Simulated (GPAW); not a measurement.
# Calculated records

```
How BaF2 (Frankdicksonite) absorbs and reflects light
1.0
     0.00000    3.10005    3.10005
     3.10005    0.00000    3.10005
     3.10005    3.10005    0.00000
Ba F
1 2
Direct
  0.00000 0.00000 0.00000
  0.75000 0.75000 0.75000
  0.25000 0.25000 0.25000
# method: DFT, LDA, plane-wave PAW (GPAW data sets), scalar-relativistic, RPA, optical limit (and 1 further level or step)
# program: GPAW 26.7.0
# settings of one run: response mesh 8×8×8, line width 0.15 eV, local field cutoff 50 eV, cutoff 500 eV, RPA kernel
# cost: 2 runs, 69 s in all on 1 thread of Arm Neoverse V1, shared host (the runs of this entry)
# notes: In this version of GPAW the matrix elements of the optical limit are incomplete, which can lower ε − 1 by up to a tenth where first-row anions or d states rule, and shift it by more in d metals. Excitons and phonon-assisted transitions are missing; LDA gaps are as a rule too small, which pulls the onset down and ε∞ up. Distinct maxima of Im ε, read by a parabola through the highest points, lie at 9.68 eV (3.9), 10.44 eV (3.2) and 11.87 eV (2.3). Spin-orbit coupling is left out although heavy atoms are present.
# electronic dielectric constant ε∞, mean over x, y and z (by symmetry where fewer were run) (RPA): 2.30
# main peak of Im epsilon, first axis: 9.68 eV
```

[Machine, clock and banner lines and Python warnings are left out of the logs.]

[Logs are printed without paths, hosts, clocks, repeated set-up lines and the standing remarks that a program may print on its own settings, such as how far it seeks lower states.]

[Hosts, paths, dates, database ids (printed as entryN), source tags and the programs' standing remarks are cut or masked in the printed files.]
